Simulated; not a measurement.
**PbS (Galena): optical spectrum from first principles**

Aim: the dielectric function of PbS (Galena), and the optical constants that follow from it. The cell comes from an older database entry, whose edges can differ from later determinations, mostly by under a per cent.

Main program and level: unnamed code; DFT, PBE, plane-wave PAW, default files, scalar-relativistic, independent-particle optical response without local fields.

The database entry behind the starting cell differs from later determinations by our own check (about 0.1 % short), so it need not match the best structure at ambient conditions.

## Step 1: Set-up

Symmetry: Fm-3m, No. 225, cubic system. Conventional cell: a = 5.931 Å, b = 5.931 Å, c = 5.931 Å, α = 90.00°, β = 90.00°, γ = 90.00°. Pb has 6 S at 2.97 Å nearest. Nearest to S lie 6 Pb at 2.97 Å. Farther neighbours and most contacts between anions are not listed.

## Step 2: Ground state and bands

The self-consistent density comes first; it also tells whether there is a gap, which decides the occupations and the need for a Drude term.

This step: DFT, PBE, plane-wave PAW, default files, scalar-relativistic, ground state.

The input, input.yaml:

```yaml
crystal:
  lattice:
    - [0.0, 2.96575, 2.96575]
    - [2.96575, 0.0, 2.96575]
    - [2.96575, 2.96575, 0.0]
  atoms:
    - { symbol: Pb, position: [0.0, 0.0, 0.0] }
    - { symbol: S, position: [0.5, 0.5, 0.5] }
kpoints:
  mp_grid: { grid: [7, 7, 7] }
  band_path:
    path:
      - [[0.0, 0.0, 0.0], [0.5, 0.0, 0.5], [0.5, 0.25, 0.75], [0.375, 0.375, 0.75], [0.0, 0.0, 0.0], [0.5, 0.5, 0.5], [0.625, 0.25, 0.625], [0.5, 0.25, 0.75], [0.5, 0.5, 0.5], [0.375, 0.375, 0.75]]
      - [[0.625, 0.25, 0.625], [0.5, 0.0, 0.5]]
    npoints: 6
scf:
  occupations: { method: fermi_dirac, width: 0.05 }
  n_extra_bands: 6
hamiltonian:
  xc: pbe
  pseudopotentials: { kind: paw }
output:
  forces: true
  stress: true
  populations: true
  write_bands: true
  write_density: true
  write_potential: true
  elf: true
  volumetric_format: npy
```

Started as:

```bash
> dft run input.yaml --threads 4 --pin off --max-ram 8192MiB --backend cpu --events-out ev --progress --plain --runs-dir out
```

Numbers of over 12 decimals in the logs are rounded to 6 here.

Log:

```text
scf.n_extra_bands = 6 over 10 filled bands (N_el = 20.0): the run solves 16 bands
Engine: dft, x86_64-unknown-linux-gnu
Pseudopotentials: kind: paw
Pseudopotential: Pb, paw, valence charge 14, recommended cutoff 420 eV (normal), Pb.paw
Pseudopotential: S, paw, valence charge 6, recommended cutoff 420 eV (normal), S.paw
Functional definition: PBE
  parameter kappa = 0.804
  parameter beta = 0.066725
  exchange = pbe_x(kappa = kappa, mu = beta*pi^2/3)
  correlation = pbe_c(beta = beta)
Crystal: 2 atoms, lattice volume = 52.172 Å³
Basis set: ecut = 420 eV, 965 PW (Γ), exchange–correlation on 60×60×60 points (8 copies of the dense FFT grid, shifted against one another)
Bands: 16, of which v1, the nominal top of the filled ones, is band 10 counted from 1 (9 counted from 0)
Symmetry: 48 space group operations
Space group: Fm-3m (ITA 225), of the structure as read, at distance tolerance 3.7e-5 Å
k-points: 20 of 343
Non-local potential: Pb, projectors of the file, l = 0: 2, l = 1: 2, l = 2: 2, l = 3: 2
Non-local potential: S, projectors of the file, l = 0: 2, l = 1: 2, l = 2: 2
PAW form: soft (Blöchl's): semilocal exchange-correlation on the pseudo side does not see the compensation charge
PAW one-centre angular grid: Pb, 590 points (default); XC on 64 Gauss nodes
PAW one-centre angular grid: S, 110 points (default); XC on 64 Gauss nodes
Initial density: superposition of atomic densities (neutral atoms: chi_scale 0, normalization atom), corrected by the library's trained network
Initial wavefunctions: pseudopotential atomic-orbital guess
Functional: x = pbe(κ = 0.804, μ = 0.219515), c = pbe(β = 0.066725)
SCF iter   1: F=—  HF=-12809.559990 eV  |F-HF|=—  |Δ(HF+E_count)|=         —  Δρ=8.23e-4  dr2=5.16e-4  ethr=1.77e-3  ⟨swp⟩=6.8  Hψ=1888  notcnv=0
preconditioner: auto → none  [insulator: Δε(μ)=0.954 eV  Ē_g=17.298 eV  σ=0.050 eV  W_gap=1.00  n_scr=14 (ndim 8)  ℏωp=23.0 eV  f_vac=0.000  D(μ)=0.00/eV (n_scr^D=0)  ε∞_Penn≈2.8]
SCF iter   2: F=—  HF=-12809.559444 eV  |F-HF|=—  |Δ(HF+E_count)|=   5.47e-4  Δρ=4.54e-4  dr2=1.31e-4  ethr=2.58e-6  ⟨swp⟩=2.1  Hψ=687  notcnv=0  defer=4
SCF iter   3: F=—  HF=-12809.559440 eV  |F-HF|=—  |Δ(HF+E_count)|=   4.09e-6  Δρ=1.76e-4  dr2=1.88e-5  ethr=6.55e-7  ⟨swp⟩=2.5  Hψ=494  notcnv=0  defer=4
SCF iter   4: F=—  HF=-12809.559453 eV  |F-HF|=—  |Δ(HF+E_count)|=   1.31e-5  Δρ=4.57e-5  dr2=9.71e-7  ethr=9.41e-8  ⟨swp⟩=2.2  Hψ=397  notcnv=0  defer=4
iter 5 did not close the SCF: its close was put off for the readings that it lacked (scf_convergence_deferred on its scf_iter line)
SCF iter   5: F=-12809.559453 eV  HF=-12809.559453 eV  |F-HF|=1.27e-8  |Δ(HF+E_count)|=   8.24e-8  Δρ=6.35e-6  dr2=2.15e-8  ethr=4.86e-9  ⟨swp⟩=2.0  Hψ=467  notcnv=0  defer=4
SCF iter   6: F=-12809.559453 eV  HF=-12809.559453 eV  |F-HF|=6.37e-11  |Δ(HF+E_count)|=   4.02e-9  Δρ=4.75e-7  dr2=1.07e-10  ethr=1.08e-10  ⟨swp⟩=9.3  Hψ=2033  notcnv=0
SCF 1 converged in 6 iterations: F = -12809.559453 eV  dr2 = 1.07e-10
  greatest PAW one-centre occupation: 0.982 electrons in one spin orbital (limit 2), on the Pb atom at site 0 (counted from 0), in its partial waves of l = 2
NSCF: frozen V_eff on 62 k-points
SCF converged after 6 iterations
Free energy (F): -12809.559453 eV
Harris-Foulkes:  -12809.559453 eV  (|F-HF|=6.37e-11)
Internal energy: -12809.559449 eV  (E = F + TS)
E sigma→0 (E₀):  -12809.559451 eV
Entropy (-TS):   -0.000004 eV (-0.002 meV/atom)
Fermi energy:    8.668692 eV
--- Per-component energies (eV) ---
  E_band       = -55.249458
  E_kinetic    = 393.716653
  E_local      = -1221.409521  (includes V_loc(G=0)·N_el)
  E_nonlocal   = 378.558600
  E_hartree    = 474.933852
  E_xc         = -318.596898
  E_vxc        = -220.579019  (∫ρ·V_xc dr)
  E_paw        = -11003.405783  (= ΣΔE_a)
  E_vpaw       = -335.404292  (= ΣTr[D̂ρ^β])
  E_aug_tail   = 0.000052  (compensation charges beyond the density's cutoff)
  E_ewald      = -1513.356403
  E_smearing   = -0.000004  (= −TS)
  E_closure    = 0.000000  (closes the sum)
  Σ components = -12809.559453   (vs F -12809.559453, Δ=0.00e0)
--- Forces (eV/Å), atoms counted from 1 ---
  atom   1  Pb    -0.00000000     0.00000000     0.00000000
  atom   2  S      0.00000000    -0.00000000    -0.00000000
  max |Σ_I F_I| component: 8.81e-30 eV/Å
--- Stress (GPa, compression-positive) ---
        2.178417      -0.000000       0.000000
        0.000000       2.178417      -0.000000
       -0.000000       0.000000       2.178417
  P = ⅓ Tr σ = 2.1784 GPa (21.784 kbar)
--- Band table (eV; the first three rows and the last of 20) ---
  k-point 0: bands = [... 6 lower, 2.4220, 6.2725, 6.2725, 6.2725, 13.6646, 13.6646, 13.6646, 15.1483, ... 2 higher]
  k-point 1: bands = [... 6 lower, 1.8458, 6.3270, 6.3270, 6.7019, 12.1891, 12.7008, 12.7008, 15.1107, ... 2 higher]
  k-point 2: bands = [... 6 lower, 0.7000, 6.4766, 6.4766, 7.4704, 10.4039, 11.3584, 11.3584, 15.4820, ... 2 higher]
  k-point 19: bands = [... 6 lower, 0.4160, 3.9016, 4.5889, 7.1910, 10.7595, 12.7900, 13.2424, 15.8458, ... 2 higher]
--- Löwdin populations: 2 sites ---
  site symbol       q [e]
     0     Pb     13.4809
     1      S      6.4596
  spilling = 0.002975 (of n_electrons = 20.000000)
```

Elapsed: 0.35 s, on 4 threads of AMD EPYC 9B45 (Zen 5), shared host; peak memory 0.38 GiB.

Reading the cycles: dr2 is the Hartree energy of the density residual (eV), the measure of convergence; HF is the Harris–Foulkes estimate of the energy, which meets the free energy F at convergence.

Read-outs, printed or worked out from the files:

| Property | Result |
| --- | --- |
| free energy | -12809.5595 eV |
| Fermi energy | 8.669 eV |
| gap by band count | 0.9506 eV |
| electrons | 20 |
| symmetry operations | 48 |
| pressure | 2.178 GPa |
| volume | 52.17 Å³ |
| gap on the path | 0.3578 eV |
| least direct gap on the path | 0.3578 eV |

There is a gap, 0.36 eV on the path, so no carriers' term is needed. The cell is left with a pressure of 2.2 GPa, as it stands unrelaxed at this level.

Electronic bands along the path, in eV, zero at the Fermi level; v1 is the highest filled band, c1 the lowest empty one:

| point | v4 | v3 | v2 | v1 | c1 | c2 | c3 | c4 |
| --- | --- | --- | --- | --- | --- | --- | --- | --- |
| Γ | -6.25 | -2.40 | -2.40 | -2.40 | 5.00 | 5.00 | 5.00 | 6.48 |
| halfway | -7.44 | -3.06 | -3.06 | -1.94 | 2.21 | 4.51 | 4.70 | 4.70 |
| X | -7.41 | -5.42 | -3.67 | -3.67 | 3.63 | 5.36 | 5.46 | 5.46 |
| halfway | -7.83 | -5.21 | -3.98 | -2.62 | 3.77 | 3.87 | 5.07 | 6.15 |
| W | -8.16 | -4.65 | -4.65 | -1.25 | 1.97 | 4.44 | 4.44 | 7.93 |
| halfway | -8.17 | -4.91 | -4.02 | -1.79 | 2.49 | 4.09 | 4.72 | 6.75 |
| K | -8.19 | -5.00 | -3.16 | -2.70 | 3.10 | 3.91 | 4.83 | 6.00 |
| halfway | -7.92 | -3.33 | -1.93 | -0.81 | 1.25 | 2.29 | 3.92 | 7.35 |
| Γ | -6.25 | -2.40 | -2.40 | -2.40 | 5.00 | 5.00 | 5.00 | 6.48 |
| halfway | -7.67 | -2.24 | -2.24 | -1.39 | 2.14 | 3.00 | 3.00 | 6.63 |
| L | -9.06 | -2.00 | -2.00 | -0.21 | 0.14 | 1.74 | 1.74 | 8.44 |
| halfway | -8.78 | -3.58 | -2.50 | -1.59 | 1.57 | 2.57 | 3.63 | 7.55 |
| U | -8.19 | -5.00 | -3.16 | -2.70 | 3.10 | 3.91 | 4.83 | 6.00 |
| halfway | -8.17 | -4.91 | -4.02 | -1.79 | 2.49 | 4.09 | 4.72 | 6.75 |
| W | -8.16 | -4.65 | -4.65 | -1.25 | 1.97 | 4.44 | 4.44 | 7.93 |
| halfway | -8.69 | -3.66 | -3.24 | -1.21 | 1.33 | 3.18 | 3.81 | 7.77 |
| L | -9.06 | -2.00 | -2.00 | -0.21 | 0.14 | 1.74 | 1.74 | 8.44 |
| halfway | -8.78 | -3.58 | -2.50 | -1.59 | 1.57 | 2.57 | 3.63 | 7.55 |
| K | -8.19 | -5.00 | -3.16 | -2.70 | 3.10 | 3.91 | 4.83 | 6.00 |
| jump to U | -8.19 | -5.00 | -3.16 | -2.70 | 3.10 | 3.91 | 4.83 | 6.00 |
| halfway | -7.68 | -5.31 | -3.53 | -3.38 | 3.67 | 4.96 | 5.21 | 5.35 |
| X | -7.41 | -5.42 | -3.67 | -3.67 | 3.63 | 5.36 | 5.46 | 5.46 |

The electronic bands as a text plot (rows in eV, shown from -8.2 to 6.1 only):

```
    5.8 | +        +    ++                     +             ++
    5.2 |+ ++ ++++++              +                           +++
    4.6 | ++++  +  ++++++++     ++ +          ++++++         +
    4.0 |     ++    ++++++ +++++++ +++       + +++ +++      +++
    3.5 | +   ++++++                ++      + +      +     +  +++
    2.9 |           +   +++    +      +    ++++++     +   ++++
    2.3 |  +++       +++  ++++++      ++  ++ +   ++   ++ ++ +
    1.7 |                               +++ +      ++  +++ +
    1.1 |                  ++++        +   +         ++   +
    0.5 |                               + +            + +
   -0.1 |                                +              +
   -0.7 |                  ****        ** *            * *
   -1.3 |  **        **        *      *    **    ******   **
   -1.9 | *  *      *  *  ********  ** ****  *  *      ***  *
   -2.5 |****           ***    ********   ******      ** *****
   -3.1 |    ***   *    **   **            *  **     **   *  ***
   -3.7 |     ******   *   **               *   *   **     *   **
   -4.3 |           ***   *                  *   * **       *
   -4.9 |       *   ******                    *****          **
   -5.5 |        ***                                           **
   -6.1 |*                        *
   -6.7 | ***                   ** ***
   -7.3 |    *  ***            *                                *
   -7.9 |     **   *******   **       *        ****          ***
         Γ       X    W  K        Γ      L     U  W     L   K|U X
```

ELF in the ac plane of the conventional cell at fractional y = 0.000, with atoms of Pb and S within 0.2 Å of it. It is the smooth field of the valence electrons, not physical close to the nuclei.

Values, 16 rows by 16 columns, each cell a mean:
```
0.05 0.21 0.40 0.27 0.37 0.76 0.80 0.44 0.30 0.69 0.83 0.56 0.25 0.36 0.32 0.09
0.29 0.39 0.37 0.22 0.30 0.67 0.82 0.80 0.78 0.83 0.78 0.46 0.20 0.31 0.40 0.32
0.37 0.34 0.26 0.14 0.17 0.45 0.67 0.76 0.77 0.72 0.57 0.27 0.12 0.20 0.31 0.36
0.26 0.22 0.16 0.08 0.08 0.17 0.30 0.37 0.39 0.33 0.23 0.10 0.06 0.12 0.20 0.25
0.58 0.52 0.37 0.17 0.08 0.14 0.22 0.27 0.28 0.25 0.18 0.10 0.10 0.27 0.46 0.56
0.83 0.81 0.69 0.37 0.16 0.26 0.37 0.40 0.38 0.39 0.32 0.18 0.23 0.57 0.78 0.83
0.60 0.78 0.81 0.52 0.22 0.34 0.39 0.21 0.16 0.31 0.39 0.25 0.33 0.72 0.83 0.69
0.13 0.60 0.83 0.58 0.26 0.37 0.29 0.05 0.02 0.16 0.38 0.28 0.39 0.77 0.78 0.30
0.30 0.69 0.83 0.56 0.25 0.36 0.32 0.09 0.05 0.21 0.40 0.27 0.37 0.76 0.80 0.44
0.78 0.83 0.78 0.46 0.20 0.31 0.40 0.32 0.29 0.39 0.37 0.22 0.30 0.67 0.82 0.80
0.77 0.72 0.57 0.27 0.12 0.20 0.31 0.36 0.37 0.34 0.26 0.14 0.17 0.45 0.67 0.76
0.39 0.33 0.23 0.10 0.06 0.12 0.20 0.25 0.26 0.22 0.16 0.08 0.08 0.17 0.30 0.37
0.28 0.25 0.18 0.10 0.10 0.27 0.46 0.56 0.58 0.52 0.37 0.17 0.08 0.14 0.22 0.27
0.38 0.39 0.32 0.18 0.23 0.57 0.78 0.83 0.83 0.81 0.69 0.37 0.16 0.26 0.37 0.40
0.16 0.31 0.39 0.25 0.33 0.72 0.83 0.69 0.60 0.78 0.81 0.52 0.22 0.34 0.39 0.21
0.02 0.16 0.38 0.28 0.39 0.77 0.78 0.30 0.13 0.60 0.83 0.58 0.26 0.37 0.29 0.05
```

Valence density in the ac plane of the conventional cell at fractional y = 0.000, with atoms of Pb and S within 0.2 Å of it. It is the smooth field of the valence electrons, not physical close to the nuclei.

Ten steps, logarithmic in the rise over the least value, from '0' (0.06 × 1e0 e/Å³) to '9' (8.72 × 1e0 e/Å³), each cell a mean:
```
9852235545422479
7642124554321357
4320012343210134
2110001222100012
3210002232100122
4421124564311234
5542136887422345
3543247998632454
4542247998522355
5432135776421245
4321013443200123
2210001221100012
3210012232100022
6431123444211245
8742234555421368
9863245435432479
```

(Part 1 of 2 ends here.)

[Logs are printed without paths, hosts, clocks, repeated set-up lines and the standing remarks that a program may print on its own settings, such as how far it seeks lower states.]

[Hosts, paths, dates, database ids (printed as entryN), source tags and the programs' standing remarks are cut or masked in the printed files.]
